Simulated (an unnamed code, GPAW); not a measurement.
# Accuracy in the optics of Te2Pt (model structure), part 2 of 2

Settings are changed, step by step, from a base run on Te2Pt (model structure). The structure is a model built here, which may or may not match a known phase. The cell is first relaxed with the unnamed code.

GPAW 26.7.0; DFT, PBE, plane-wave PAW (GPAW data sets), scalar-relativistic, RPA, optical limit.

So far. Step 3 (Ground state): There is a gap, 0.86 eV on this mesh (points off the mesh can give less), so no carriers' term is needed. Step 6 (Scissors of 0.5 eV): The static polarisability goes from 10.9 to 8.64 Å.

## Step 7: Fewer bands

Transitions reach only as high as the empty bands summed, and the bands left out also lower the static response.

df.py reads:

```python
from gpaw.response.df import DielectricFunction

df = DielectricFunction('full.gpw', frequencies={'type': 'nonlinear', 'domega0': 0.03, 'omega2': 8},
                        ecut=30,
                        eta=0.1,
                        nbands=27,
                        truncation='2D',
                        txt='df.txt')
for direction in ['x']:
    df.get_polarizability(xc='RPA', direction=direction, filename=f'df_{direction}.csv')
```

On the command line:

```
OMP_NUM_THREADS=1 python df.py
```

Numbers of over 12 decimals in the logs are rounded to 6 here.

Output:

```text
Using integrator: PointIntegrator
NonLinearFrequencyDescriptor(from 0.000 to 63.145 eV, 494 points)
Nonperiodic BCs:  [False False  True]
Using integrator: PointIntegrator
NonLinearFrequencyDescriptor(from 0.000 to 63.145 eV, 494 points)
Nonperiodic BCs:  [False False  True]

Calculating chi0 body with:
    Ground state adapter containing:
    Number of spins: 1
    Number of kpoints: 324
    Number of irreducible kpoints: 37
    Number of completely occupied states: 14
    Number of partially occupied states: 14

    Linear response parametrization:
    q_c: [0.0, 0.0, 0.0]
[...]
Calculating chi0 optical extensions with:
    Ground state adapter containing:
    Number of spins: 1
    Number of kpoints: 324
    Number of irreducible kpoints: 37
    Number of completely occupied states: 14
    Number of partially occupied states: 14

    Linear response parametrization:
    Number of frequency points: 494
    Planewave cutoff: 30.0
    Number of bands: 27
    Number of planewaves: 95
    Broadening (eta): 0.1
Integrating chi0 head and wings.

Symmetries of q_c:
    Direct symmetries (Uq -> q): 6
    Indirect symmetries (TUq -> q): 6
In total 12 allowed symmetries.

37 groups of equivalent kpoints. 88.580247% reduction.

Integral kind: spectral function wings
```

Read-outs, printed or worked out from the files:

| Quantity | Value |
| --- | --- |
| static polarisability along x | 10.73 Å |

The runs together. Absorbance of the free sheet against photon energy; read off at these points:

```csv
photon energy (eV),base run (%),fewer bands (%)
0.00,0,0
0.50,0.182,0.181
1.00,4.39,4.36
1.50,12.0,11.9
1.80,11.5,11.5
2.00,7.87,7.83
2.28,10.5,10.5
2.50,9.23,9.24
3.00,7.73,7.81
3.50,9.94,10.1
4.00,5.75,5.81
4.50,8.77,8.82
5.00,14.4,14.3
5.17,16.6,16.5
5.50,15.3,-
6.00,12.5,-
6.50,7.55,-
7.00,5.98,-
7.50,4.45,-
8.00,4.59,-
8.50,6.17,-
9.00,6.55,-
9.50,6.92,-
10.00,8.57,-
10.50,6.88,-
11.00,7.20,-
11.50,5.79,-
12.00,5.38,-
12.50,4.74,-
13.00,5.00,-
13.50,5.64,-
14.00,4.89,-
14.50,4.37,-
```

The static polarisability goes from 10.9 to 10.7 Å.

## Step 8: Local-field cutoff, 100 eV

The size of the dielectric matrix is changed.

df.py reads:

```python
from gpaw.response.df import DielectricFunction

df = DielectricFunction('full.gpw', frequencies={'type': 'nonlinear', 'domega0': 0.03, 'omega2': 8},
                        ecut=100,
                        eta=0.1,
                        nbands=55,
                        truncation='2D',
                        txt='df.txt')
for direction in ['z']:
    df.get_polarizability(xc='RPA', direction=direction, filename=f'df_{direction}.csv')
```

On the command line:

```
OMP_NUM_THREADS=1 python df.py
```

Output:

```text
Using integrator: PointIntegrator
NonLinearFrequencyDescriptor(from 0.000 to 72.254 eV, 509 points)
Nonperiodic BCs:  [False False  True]
Using integrator: PointIntegrator
NonLinearFrequencyDescriptor(from 0.000 to 72.254 eV, 509 points)
Nonperiodic BCs:  [False False  True]

Calculating chi0 body with:
    Ground state adapter containing:
    Number of spins: 1
    Number of kpoints: 324
    Number of irreducible kpoints: 37
    Number of completely occupied states: 14
    Number of partially occupied states: 14

    Linear response parametrization:
    q_c: [0.0, 0.0, 0.0]
[...]
Calculating chi0 optical extensions with:
    Ground state adapter containing:
    Number of spins: 1
    Number of kpoints: 324
    Number of irreducible kpoints: 37
    Number of completely occupied states: 14
    Number of partially occupied states: 14

    Linear response parametrization:
    Number of frequency points: 509
    Planewave cutoff: 100.0
    Number of bands: 55
    Number of planewaves: 613
    Broadening (eta): 0.1
Integrating chi0 head and wings.

Symmetries of q_c:
    Direct symmetries (Uq -> q): 6
    Indirect symmetries (TUq -> q): 6
In total 12 allowed symmetries.

37 groups of equivalent kpoints. 88.580247% reduction.

Integral kind: spectral function wings
```

The Im polarisability per area has structure finer than the step of the table below, so its rows give means over 0.5 eV, whole bins alone (the curve runs from 0 to 15.0 eV). Peaks (eV: height): base run 4.84: 0.153, 11.48: 0.341, 12.75: 0.327; local-field cutoff, 100 eV 4.84: 0.152, 11.48: 0.337, 12.75: 0.319.

The runs together. Table of Im polarisability per area by photon energy; means over each step:

```csv
photon energy (eV),base run (Å),"local-field cutoff, 100 eV (Å)"
0.5,6.5e-4,6.3e-4
1.0,0.00190,0.00182
1.5,0.00845,0.00795
2.0,0.0286,0.0271
2.5,0.0295,0.0290
3.0,0.0314,0.0305
3.5,0.0501,0.0506
4.0,0.0428,0.0430
4.5,0.0796,0.0787
5.0,0.121,0.121
5.5,0.0880,0.0878
6.0,0.110,0.110
6.5,0.122,0.121
7.0,0.121,0.119
7.5,0.136,0.133
8.0,0.125,0.123
8.5,0.145,0.144
9.0,0.168,0.168
9.5,0.186,0.186
10.0,0.191,0.191
10.5,0.209,0.209
11.0,0.266,0.267
11.5,0.319,0.316
12.0,0.285,0.283
12.5,0.287,0.280
13.0,0.293,0.293
13.5,0.236,0.241
14.0,0.261,0.262
14.5,0.322,0.322
```

## Step 9: The ladder

Missteps, static runs and runs along another axis are left out of this table.

Results by setting:

```csv
no.,run,static polarisability along x (Å)
1,"dielectric function, RPA",10.87
2,scissors of 0.5 eV,8.635
3,fewer bands,10.73
```

## Step 10: Summary of results

```yaml
static_polarisability_along_x: 10.9 Å
```

**Reading.** The static polarisability moves most in “scissors of 0.5 eV” (-21 %) and “fewer bands” (-1 %). On the mesh the gap is 0.74 eV and the least direct gap 1.02 eV, so on this mesh the band edges lie at different points. Across the runs of step 9 the static polarisability along x runs from 8.64 Å (scissors of 0.5 eV) to 10.9 Å (dielectric function, RPA). Excitons and phonon-assisted transitions are missing; PBE gaps are as a rule too small, which pulls the onset down and the polarisability up. Spin-orbit coupling is left out although heavy atoms are present. GPAW gives the polarisability directly, with the Coulomb interaction cut off across the sheet. In this version of GPAW the matrix elements of the optical limit are incomplete, which can lower ε − 1 by up to a tenth where first-row anions or d states rule, and shift it by more in d metals. In the base run the sum runs over mesh points 0.10 Å⁻¹ apart with no interpolation, so peaks are partly noise of the mesh; over so small a direct gap single mesh points weigh heavily, so ε∞, n and their changes from run to run can be far off.

[Machine, clock and banner lines and Python warnings are left out of the logs.]

[Logs are printed without paths, hosts, clocks, repeated set-up lines and the standing remarks that a program may print on its own settings, such as how far it seeks lower states.]

[Hosts, paths, dates, database ids (printed as entryN), source tags and the programs' standing remarks are cut or masked in the printed files.]
